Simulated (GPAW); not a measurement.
**Magnetic state of BaFeO3 from several starts**

Does BaFeO3 prefer parallel or opposed moments, or none?

Main program and level: GPAW 26.7.0; PBE with U = 4.5 eV on Fe d; plane waves with GPAW's PAW setups, scalar-relativistic.

### Step 1. The starting structure

Symmetry: Pm-3m, No. 221, cubic system. Conventional cell: a = 3.952 Å, b = 3.952 Å, c = 3.952 Å, α = 90.00°, β = 90.00°, γ = 90.00°. Nearest to Ba lie 12 O at 2.79 Å. Nearest to Fe lie 6 O at 1.98 Å. Nearest to O lie 2 Fe at 1.98 Å and 4 Ba at 2.79 Å. Farther neighbours and most contacts between anions are not listed.

Coordinates:

```
Ba Fe O
1.0
     3.95157    0.00000    0.00000
     0.00000    3.95157    0.00000
     0.00000    0.00000    3.95157
Ba Fe O
1 1 3
Direct
  0.00000 0.00000 0.00000
  0.50000 0.50000 0.50000
  0.00000 0.50000 0.50000
  0.50000 0.00000 0.50000
  0.50000 0.50000 0.00000
```

The cell comes from a database of computed structures and need not be the stable phase.

### Step 2. Run 1 (ferro +)

Parallel moments need no larger cell; this start tests for a ferromagnetic state only. A Hubbard U of customary size acts on the open shell; it was not fitted to this crystal.

Contents of order1.py:

```python
import json
import numpy as np
from ase import Atoms
from ase.parallel import paropen, parprint
from gpaw import GPAW

atoms = Atoms(['Ba', 'Fe', 'O', 'O', 'O'],
    cell=[[3.95156667, 0.0, 0.0],
         [0.0, 3.95156667, 0.0],
         [0.0, 0.0, 3.95156667]],
    scaled_positions=[[0.0, 0.0, 0.0],
         [0.5, 0.5, 0.5],
         [0.0, 0.5, 0.5],
         [0.5, 0.0, 0.5],
         [0.5, 0.5, 0.0]],
    pbc=True,
    magmoms=[0.0, 4.0, 0.0, 0.0, 0.0])
atoms.calc = GPAW(mode={'name': 'pw', 'ecut': 700},
    xc='PBE',
    kpts={'size': (6, 6, 6), 'gamma': True},
    occupations={'name': 'fermi-dirac', 'width': 0.05},
    convergence={'density': 1e-05, 'energy': 1e-05},
    maxiter=200,
    setups={'Fe': ':d,4.5'},
    symmetry={'tolerance': 1e-4},
    txt='order1.txt')
e = atoms.get_potential_energy(force_consistent=True)
res = {'free_energy': e, 'energy_sigma0': atoms.get_potential_energy(), 'fermi_energy': atoms.calc.get_fermi_level()}
res['moments'] = atoms.get_magnetic_moments().tolist()
res['total'] = atoms.get_magnetic_moment()
parprint('site moments (muB):', np.round(res['moments'], 3))
parprint(f"total moment: {res['total']:.3f} muB")
parprint(f'free energy: {e:.6f} eV')
atoms.calc.write('order1.gpw')
with paropen('results.json', 'w') as f:
    json.dump(res, f)
```

Launch:

```
> OMP_NUM_THREADS=1 mpirun -n 4 gpaw python order1.py > order1.log
```

Numbers of over 12 decimals in the logs are rounded to 6 here.

The program printed:

```text
site moments (muB): [3.000e-03 3.922e+00 2.800e-02 2.800e-02 2.800e-02]
total moment: 4.117 muB
free energy: -33.973465 eV

--- order1.txt ---
Input parameters:
  mode=PW(ecut=700),
  convergence={'density': 1e-05, 'energy': 1e-05},
  kpts=MonkhorstPack(size=(6, 6, 6), gamma=True),
  maxiter=200,
  occupations=Occupations(name='fermi-dirac', width=0.05),
  setups={'Fe': ':d,4.5'},
  symmetry=Symmetry(tolerance=0.0001),
  xc=XC(name='PBE')

Diagonalizing LCAO Hamiltonian
Converting LCAO to pw mode
   .---------.
  /|         |
 * |         |
 |O|   Fe    |
 | |         |
 | .--O------.
 |/    O    /
 Ba--------*

Atoms  # Å, Bohr magnetons
|   | symbol |        x |        y |        z |    initial magnetic moments |
|---|--------|----------|----------|----------|-----------------------------|
| 0 |     Ba | 0.000000 | 0.000000 | 0.000000 | ( 0.0000,  0.0000,  0.0000) |
| 1 |     Fe | 1.975783 | 1.975783 | 1.975783 | ( 0.0000,  0.0000,  4.0000) |
| 2 |      O | 0.000000 | 1.975783 | 1.975783 | ( 0.0000,  0.0000,  0.0000) |
| 3 |      O | 1.975783 | 0.000000 | 1.975783 | ( 0.0000,  0.0000,  0.0000) |
| 4 |      O | 1.975783 | 1.975783 | 0.000000 | ( 0.0000,  0.0000,  0.0000) |

Unit cell  # Å
| periodic |        x |        y |        z |  lengths |    angles |
|----------|----------|----------|----------|----------|-----------|
|      yes | 3.951567 | 0.000000 | 0.000000 | 3.951567 | 90.000000 |
|      yes | 0.000000 | 3.951567 | 0.000000 | 3.951567 | 90.000000 |
|      yes | 0.000000 | 0.000000 | 3.951567 | 3.951567 | 90.000000 |

Number of symmetries: 48

BZ-sampling:
  Number of BZ points: 216
  Number of IBZ points: 20

  Monkhorst-Pack size: [6, 6, 6]
  Monkhorst-Pack shift: [0.083333, 0.083333, 0.083333]

K-points  # in reciprocal-cell coordinates
|     |                                coordinates |     weight |
|-----|--------------------------------------------|------------|
|   0 | (  0.00000000,   0.00000000,   0.00000000) | 0.00462963 |
|   1 | (  0.16666667,   0.00000000,   0.00000000) | 0.02777778 |
|   2 | (  0.16666667,   0.16666667,   0.00000000) | 0.05555556 |
|   3 | (  0.16666667,   0.16666667,   0.16666667) | 0.03703704 |
|   4 | (  0.33333333,   0.00000000,   0.00000000) | 0.02777778 |
|   5 | (  0.33333333,   0.16666667,   0.00000000) | 0.11111111 |
|   6 | (  0.33333333,   0.16666667,   0.16666667) | 0.11111111 |
|   7 | (  0.33333333,   0.33333333,   0.00000000) | 0.05555556 |
|   8 | (  0.33333333,   0.33333333,   0.16666667) | 0.11111111 |
|   9 | (  0.33333333,   0.33333333,   0.33333333) | 0.03703704 |
| ... |                                            |            |
|  19 | (  0.50000000,   0.50000000,   0.50000000) | 0.00462963 |

Plane wave coefficients: 2624
Cutoff: 700.0 eV

Spin-components: 2 (collinear spins)
Bands:           26
Projectors:      27
Spin-degeneracy: 1
Datatype:        complex128

Parallelization:
  kpt:    4
  domain: 1
  band:   1

Density:
  Valence electrons: 36.0
  Components: 2
  Grid points: [25 25 25]
  Charge: 0.0  # |e|

Potential:
  Grid points: [25 25 25]

species:
  Ba:
    name:    Barium
    Z:       56.0
    valence: 10
    core:    46
    charge:  0.0  # [|e|]
    compensation charges:
      type: gauss
      rc: 0.37  # [Å]
      lmax: 2
    cutoffs:
      filter: 2.06  # [Å]
      core: 2.33  # [Å]
    projectors
    | kind |    occ | energy [eV] | rcut [Å] |
    |------|--------|-------------|----------|
    |   5s |  2.000 |     -33.644 |    1.164 |
    |   6s |  2.000 |      -3.229 |    1.164 |
    |   5p |  6.000 |     -18.744 |    1.164 |
    |    p |        |       0.000 |    1.164 |
    |    d |        |       0.000 |    1.164 |
    |    d |        |      27.211 |    1.164 |

    Using partial waves for Ba as LCAO basis

  Fe:
    name:    Iron
    Z:       26.0
    valence: 8
    core:    18
    charge:  0.0  # [|e|]
    Hubbard: {U: 4.5,  # eV
              l: 2,
              scale: True}
    compensation charges:
      type: gauss
      rc: 0.33  # [Å]
      lmax: 2
    cutoffs:
      filter: 2.06  # [Å]
      core: 2.67  # [Å]
    projectors
    | kind |    occ | energy [eV] | rcut [Å] |
    |------|--------|-------------|----------|
    |   4s |  2.000 |      -5.291 |    1.164 |
    |   4p |  0.000 |      -1.326 |    1.058 |
    |   3d |  6.000 |      -7.505 |    1.058 |
    |    s |        |      21.920 |    1.164 |
    |    p |        |      25.885 |    1.058 |
    |    d |        |      19.706 |    1.058 |

    Using partial waves for Fe as LCAO basis

  O:
    name:    Oxygen
    Z:       8.0
    valence: 6
    core:    2
    charge:  0.0  # [|e|]
    compensation charges:
      type: gauss
      rc: 0.21  # [Å]
      lmax: 2
    cutoffs:
      filter: 1.17  # [Å]
      core: 0.83  # [Å]
    projectors
    | kind |    occ | energy [eV] | rcut [Å] |
    |------|--------|-------------|----------|
    |   2s |  2.000 |     -23.961 |    0.688 |
    |   2p |  4.000 |      -9.029 |    0.598 |
    |    s |        |       3.251 |    0.688 |
    |    p |        |      18.182 |    0.598 |
    |    d |        |       0.000 |    0.619 |

    Using partial waves for O as LCAO basis

Reference energy: -262019.854014  # eV

eigensolver:
  PPCG
  Converge bands: occupied
  niter=2

density mixing:
  MSR1-Mixer
  Pratt-step length: 0.05
  Maximum mixing coefficient: 0.75
  Old densities: 10
  SVD Regularization: 0.005
  Good broyden scale: 1.0
  Trust region scale: 1.0
  Backstep threshold: 4.0
  History deletion threshold: 6.0
  Fourier metric: weight=20.0, sigma=0.015

occupation numbers:
  Fermi-Dirac:
    width: 0.0500  # eV

poisson solver:
  ecut: 5600.0  # eV

xc functional:
  name: PBE with 2 nearest neighbor stencil

convergence criteria:
- Maximum integral of absolute [dens]ity change: 1e-05 electrons / valence electron
- Maximum [total energy] change in last 3 cyles: 1e-05 eV / valence electron
- Maximum integral of absolute [eigenst]ate change: 4e-08 eV^2 / valence electron
maximum number of iterations: 200

SCF iterations
|iter     |      energy | eigst |  dens |  magmom |
|---------|-------------|-------|-------|---------|
|iter:   1|       0s |  -38.441015 | +0.21 |       |  +4.0136|
|iter:   2|       1s |  -36.624378 | -1.56 | -0.80 |  +4.0129|
|iter:   3|       3s |  -34.030658 | -0.68 | -0.86 |  +4.0078|
|iter:   4|       4s |  -33.937816 | -2.06 | -1.26 |  +4.0321|
|iter:   5|       5s |  -33.951641 | -2.47 | -1.41 |  +4.0299|
|iter:   6|       6s |  -33.965255 | -3.27 | -1.78 |  +4.0592|
|iter:   7|       7s |  -33.965869 | -4.44 | -2.48 |  +4.0843|
|iter:   8|       9s |  -33.966019 | -5.06 | -2.91 |  +4.1014|
|iter:   9|      10s |  -33.965992c| -5.27 | -3.36 |  +4.1147|
|iter:  10|      11s |  -33.966000c| -6.47 | -3.61 |  +4.1168|
|iter:  11|      12s |  -33.966004c| -7.81c| -4.27 |  +4.1166|
|iter:  12|      13s |  -33.966005c| -7.73c| -4.69 |  +4.1168|
|iter:  13|      14s |  -33.966006c| -8.51c| -5.22c|  +4.1167|

Converged in 13 steps
Energy contributions relative to reference atoms: (reference = -262019.854014)

Energy contributions:
  Kinetic:          43.107635
  Coulomb:         -38.707249
  Zero:              0.670080
  External:          0.000000
  Xc:              -39.029012
  Entropy:          -0.014918
  Spinorbit:         0.000000
  ----------------------------
  Free energy:     -33.973465
  Extrapolated:    -33.966006

dipole moment: (-35.007160, -35.007160, -35.007160)  # |e|*Ang

Total magnetic moment: (0.000000, 0.000000, 4.116730)

Local magnetic moments
|        x |        y |        z |
|----------|----------|----------|
| 0.000000 | 0.000000 | 0.003014 |  # Ba   0
| 0.000000 | 0.000000 | 3.921784 |  # Fe   1
| 0.000000 | 0.000000 | 0.028154 |  # O    2
| 0.000000 | 0.000000 | 0.028154 |  # O    3
| 0.000000 | 0.000000 | 0.028154 |  # O    4

Fermi level: 7.698
Eigenvalues  # (at kpt = [0.000, 0.000, 0.000])
| band index |      eig [eV] | occ [0-1] |      eig [eV] | occ [0-1] |
|------------|---------------|-----------|---------------|-----------|
|          0 |       -16.818 |     1.000 |       -16.811 |     1.000 |
|        ... |               |           |               |           |
|         11 |         2.289 |     1.000 |         6.642 |     1.000 |
|         12 |         4.365 |     1.000 |         6.642 |     1.000 |
|         13 |         4.365 |     1.000 |         7.525 |     0.970 |
|         14 |         4.365 |     1.000 |         7.525 |     0.970 |
|         15 |         6.468 |     1.000 |         7.525 |     0.970 |
|         16 |         6.468 |     1.000 |         9.092 |     0.000 |
|         17 |         6.468 |     1.000 |         9.092 |     0.000 |
|         18 |         7.460 |     0.992 |         9.092 |     0.000 |
|         19 |         7.460 |     0.992 |         9.691 |     0.000 |
|         20 |         7.460 |     0.992 |         9.691 |     0.000 |
|         21 |        12.987 |     0.000 |        13.028 |     0.000 |
|         22 |        12.987 |     0.000 |        13.028 |     0.000 |
|         23 |        14.628 |     0.000 |        15.132 |     0.000 |
|         24 |        15.948 |     0.000 |        16.325 |     0.000 |
|         25 |        18.474 |     0.000 |        16.325 |     0.000 |

No gap
No difference between direct/indirect transitions
```

The job ended after 20 s (4 MPI ranks of Intel Xeon Platinum 8259CL at 2.50GHz (Skylake/Cascade Lake), shared host; peak memory 0.84 GiB).

Spin moment in the augmentation sphere by atom:

```csv
atom,spin moment in the augmentation sphere (μB)
Ba1,0.00
Fe2,3.92
O3,0.03
O4,0.03
O5,0.03
```

Read from the output:

* magnetization: 4.117 μB
* final state: ferromagnetic

After 13 cycles the largest moment stands at 3.92 μB.

### Step 3. Run 2 (antiferro q=(1/2,1/2,1/2) +-)

An opposed order shows whether the pairs that it reverses prefer unlike signs.

This order needs a doubled cell of 10 atoms. Its mesh is chosen so that both cells sample the same points.

Contents of order2.py:

```python
import json
import numpy as np
from ase import Atoms
from ase.parallel import paropen, parprint
from gpaw import GPAW

atoms = Atoms(['Ba', 'Ba', 'Fe', 'Fe', 'O', 'O', 'O', 'O', 'O', 'O'],
    cell=[[7.90313335, 0.0, 0.0],
         [3.95156667, 3.95156667, 0.0],
         [3.95156667, 0.0, 3.95156667]],
    scaled_positions=[[0.0, 0.0, 0.0],
         [0.5, 0.0, 0.0],
         [0.75, 0.5, 0.5],
         [0.25, 0.5, 0.5],
         [0.5, 0.5, 0.5],
         [0.0, 0.5, 0.5],
         [0.0, 0.0, 0.5],
         [0.5, 0.0, 0.5],
         [0.0, 0.5, 0.0],
         [0.5, 0.5, 0.0]],
    pbc=True,
    magmoms=[0.0, 0.0, 4.0, -4.0, 0.0, 0.0, 0.0, 0.0, 0.0, 0.0])
atoms.calc = GPAW(mode={'name': 'pw', 'ecut': 700},
    xc='PBE',
    kpts={'size': (3, 6, 6), 'gamma': True},
    occupations={'name': 'fermi-dirac', 'width': 0.05},
    convergence={'density': 1e-05, 'energy': 1e-05},
    maxiter=200,
    setups={'Fe': ':d,4.5'},
    symmetry={'tolerance': 1e-4},
    txt='order2.txt')
e = atoms.get_potential_energy(force_consistent=True)
res = {'free_energy': e, 'energy_sigma0': atoms.get_potential_energy(), 'fermi_energy': atoms.calc.get_fermi_level()}
res['moments'] = atoms.get_magnetic_moments().tolist()
res['total'] = atoms.get_magnetic_moment()
parprint('site moments (muB):', np.round(res['moments'], 3))
parprint(f"total moment: {res['total']:.3f} muB")
parprint(f'free energy: {e:.6f} eV')
atoms.calc.write('order2.gpw')
with paropen('results.json', 'w') as f:
    json.dump(res, f)
```

Launch:

```
> OMP_NUM_THREADS=1 mpirun -n 4 gpaw python order2.py > order2.log
```

The program printed:

```text
UserWarning: Initial realspace grid (49,35,35) inconsistent with symmetries.
UserWarning: Initial realspace grid (49,35,35) inconsistent with symmetries.
UserWarning: Initial realspace grid (49,35,35) inconsistent with symmetries.
UserWarning: Initial realspace grid (49,35,35) inconsistent with symmetries.
UserWarning: Using symmetrized grid: (49,49,49).

UserWarning: Using symmetrized grid: (49,49,49).

UserWarning: Using symmetrized grid: (49,49,49).

UserWarning: Using symmetrized grid: (49,49,49).

site moments (muB): [ 0.     0.     3.916 -3.916  0.     0.     0.     0.     0.     0.   ]
total moment: 0.000 muB
free energy: -67.490983 eV

--- order2.txt ---
Input parameters:
  mode=PW(ecut=700),
  convergence={'density': 1e-05, 'energy': 1e-05},
  kpts=MonkhorstPack(size=(3, 6, 6), gamma=True),
  maxiter=200,
  occupations=Occupations(name='fermi-dirac', width=0.05),
  setups={'Fe': ':d,4.5'},
  symmetry=Symmetry(tolerance=0.0001),
  xc=XC(name='PBE')

Diagonalizing LCAO Hamiltonian
Converting LCAO to pw mode

                  O    Fe   O    Fe
            O         O
             O         O
       Ba        Ba

Atoms  # Å, Bohr magnetons
|   | symbol |        x |        y |        z |    initial magnetic moments |
|---|--------|----------|----------|----------|-----------------------------|
| 0 |     Ba | 0.000000 | 0.000000 | 0.000000 | ( 0.0000,  0.0000,  0.0000) |
| 1 |     Ba | 3.951567 | 0.000000 | 0.000000 | ( 0.0000,  0.0000,  0.0000) |
| 2 |     Fe | 9.878917 | 1.975783 | 1.975783 | ( 0.0000,  0.0000,  4.0000) |
| 3 |     Fe | 5.927350 | 1.975783 | 1.975783 | ( 0.0000,  0.0000, -4.0000) |
| 4 |      O | 7.903133 | 1.975783 | 1.975783 | ( 0.0000,  0.0000,  0.0000) |
| 5 |      O | 3.951567 | 1.975783 | 1.975783 | ( 0.0000,  0.0000,  0.0000) |
| 6 |      O | 1.975783 | 0.000000 | 1.975783 | ( 0.0000,  0.0000,  0.0000) |
| 7 |      O | 5.927350 | 0.000000 | 1.975783 | ( 0.0000,  0.0000,  0.0000) |
| 8 |      O | 1.975783 | 1.975783 | 0.000000 | ( 0.0000,  0.0000,  0.0000) |
| 9 |      O | 5.927350 | 1.975783 | 0.000000 | ( 0.0000,  0.0000,  0.0000) |

Unit cell  # Å
| periodic |        x |        y |        z |  lengths |    angles |
|----------|----------|----------|----------|----------|-----------|
|      yes | 7.903133 | 0.000000 | 0.000000 | 7.903133 | 60.000000 |
|      yes | 3.951567 | 3.951567 | 0.000000 | 5.588359 | 45.000000 |
|      yes | 3.951567 | 0.000000 | 3.951567 | 5.588359 | 45.000000 |

Number of symmetries: 8

BZ-sampling:
  Number of BZ points: 108
  Number of IBZ points: 20

  Monkhorst-Pack size: [3, 6, 6]
  Monkhorst-Pack shift: [0.0, 0.083333, 0.083333]

Plane wave coefficients: 5218
Cutoff: 700.0 eV

Spin-components: 2 (collinear spins)
Bands:           48
Projectors:      54
Spin-degeneracy: 1
Datatype:        complex128

Parallelization:
  kpt:    4
  domain: 1
  band:   1

Density:
  Valence electrons: 72.0
  Components: 2
  Grid points: [49 49 49]
  Charge: 0.0  # |e|

Potential:
  Grid points: [49 49 49]

[... setups left out ...]
Reference energy: -524039.708029  # eV

eigensolver:
  PPCG
  Converge bands: occupied
  niter=2

density mixing:
  MSR1-Mixer
  Pratt-step length: 0.05
  Maximum mixing coefficient: 0.75
  Old densities: 10
  SVD Regularization: 0.005
  Good broyden scale: 1.0
  Trust region scale: 1.0
  Backstep threshold: 4.0
  History deletion threshold: 6.0
  Fourier metric: weight=20.0, sigma=0.015

occupation numbers:
  Fermi-Dirac:
    width: 0.0500  # eV

poisson solver:
  ecut: 5600.0  # eV

xc functional:
  name: PBE with 2 nearest neighbor stencil

convergence criteria:
- Maximum integral of absolute [dens]ity change: 1e-05 electrons / valence electron
- Maximum [total energy] change in last 3 cyles: 1e-05 eV / valence electron
- Maximum integral of absolute [eigenst]ate change: 4e-08 eV^2 / valence electron
maximum number of iterations: 200

SCF iterations
|iter     |      energy | eigst |  dens |  magmom |
|---------|-------------|-------|-------|---------|
|iter:   1|       0s |  -75.536843 | +0.25 |       |  -0.0000|
|iter:   2|      13s |  -71.994476 | -0.98 | -0.81 |  +0.0000|
|iter:   3|      25s |  -67.367741 | -0.45 | -0.88 |  -0.0000|
|iter:   4|      37s |  -67.306614 | -1.71 | -1.26 |  -0.0000|
|iter:   5|      50s |  -67.406667 | -2.16 | -1.42 |  -0.0000|
|iter:   6|      62s |  -67.458668 | -2.82 | -1.73 |  +0.0000|
|iter:   7|      75s |  -67.463077 | -3.84 | -2.45 |  -0.0000|
|iter:   8|      87s |  -67.463795 | -4.19 | -2.91 |  +0.0000|
|iter:   9|     100s |  -67.463738c| -4.56 | -2.93 |  +0.0000|
|iter:  10|     112s |  -67.463812c| -5.86 | -3.56 |  -0.0000|
|iter:  11|     124s |  -67.463818c| -6.68 | -3.94 |  +0.0000|
|iter:  12|     137s |  -67.463826c| -7.49c| -4.47 |  -0.0000|
|iter:  13|     143s |  -67.463830c| -7.92c| -5.01c|  +0.0000|

Converged in 13 steps
Energy contributions relative to reference atoms: (reference = -524039.708029)

Energy contributions:
  Kinetic:         100.582814
  Coulomb:         -89.679392
  Zero:              1.304785
  External:          0.000000
  Xc:              -79.644883
  Entropy:          -0.054307
  Spinorbit:         0.000000
  ----------------------------
  Free energy:     -67.490983
  Extrapolated:    -67.463830

dipole moment: (-254.454172, -70.019059, -70.019059)  # |e|*Ang

Total magnetic moment: (0.000000, 0.000000, 0.000000)

Local magnetic moments
|        x |        y |         z |
|----------|----------|-----------|
| 0.000000 | 0.000000 |  0.000000 |  # Ba   0
| 0.000000 | 0.000000 |  0.000000 |  # Ba   1
| 0.000000 | 0.000000 |  3.915927 |  # Fe   2
| 0.000000 | 0.000000 | -3.915927 |  # Fe   3
| 0.000000 | 0.000000 |  0.000000 |  # O    4
| 0.000000 | 0.000000 |  0.000000 |  # O    5
| 0.000000 | 0.000000 |  0.000000 |  # O    6
| 0.000000 | 0.000000 |  0.000000 |  # O    7
| 0.000000 | 0.000000 |  0.000000 |  # O    8
| 0.000000 | 0.000000 |  0.000000 |  # O    9

Fermi level: 7.574
Eigenvalues  # (at kpt = [0.000, 0.000, 0.000])
| band index |      eig [eV] | occ [0-1] |      eig [eV] | occ [0-1] |
|------------|---------------|-----------|---------------|-----------|
|          0 |       -16.887 |     1.000 |       -16.887 |     1.000 |
|        ... |               |           |               |           |
|         26 |         6.455 |     1.000 |         6.455 |     1.000 |
|         27 |         6.455 |     1.000 |         6.455 |     1.000 |
|         28 |         6.506 |     1.000 |         6.506 |     1.000 |
|         29 |         6.506 |     1.000 |         6.506 |     1.000 |
|         30 |         6.506 |     1.000 |         6.506 |     1.000 |
|         31 |         7.463 |     0.902 |         7.463 |     0.902 |
|         32 |         7.463 |     0.902 |         7.463 |     0.902 |
|         33 |         7.463 |     0.902 |         7.463 |     0.902 |
|         34 |         7.615 |     0.305 |         7.615 |     0.305 |
|         35 |         7.615 |     0.305 |         7.615 |     0.305 |
|         36 |         7.615 |     0.304 |         7.615 |     0.304 |
|         37 |        10.639 |     0.000 |        10.639 |     0.000 |
|         38 |        10.639 |     0.000 |        10.639 |     0.000 |
|         39 |        10.639 |     0.000 |        10.639 |     0.000 |
|         40 |        12.196 |     0.000 |        12.196 |     0.000 |
|         41 |        12.196 |     0.000 |        12.196 |     0.000 |
|        ... |               |           |               |           |
|         47 |        14.924 |     0.000 |        14.924 |     0.000 |

No gap
No difference between direct/indirect transitions
```

Wall time 2.9 min (4 MPI ranks); peak memory 2.3 GiB; 12 min of CPU time.

Spin moment in the augmentation sphere by atom:

```csv
atom,spin moment in the augmentation sphere (μB)
Ba1,0.00
Ba2,0.00
Fe3,3.92
Fe4,-3.92
O5,0.00
O6,0.00
O7,0.00
O8,0.00
O9,0.00
O10,0.00
```

Read from the output:

```yaml
magnetization: 0 μB
final_state: antiferromagnetic
```

It lies 228 meV a seeded atom over the first start, and its largest moment is 3.92 μB against 3.92 μB.

[end of part 1 of 2]

[Logs and program files are shortened in this print: banners, set-up blocks, solver, clock and traceback lines can be left out without a mark of their own.]

[Logs are printed without paths, hosts, clocks, repeated set-up lines and the standing remarks that a program may print on its own settings, such as how far it seeks lower states.]

[Hosts, paths, dates, database ids (printed as entryN), source tags and the programs' standing remarks are cut or masked in the printed files.]

[Where a cell is said to come from a database of computed structures, the database is the Materials Project.]
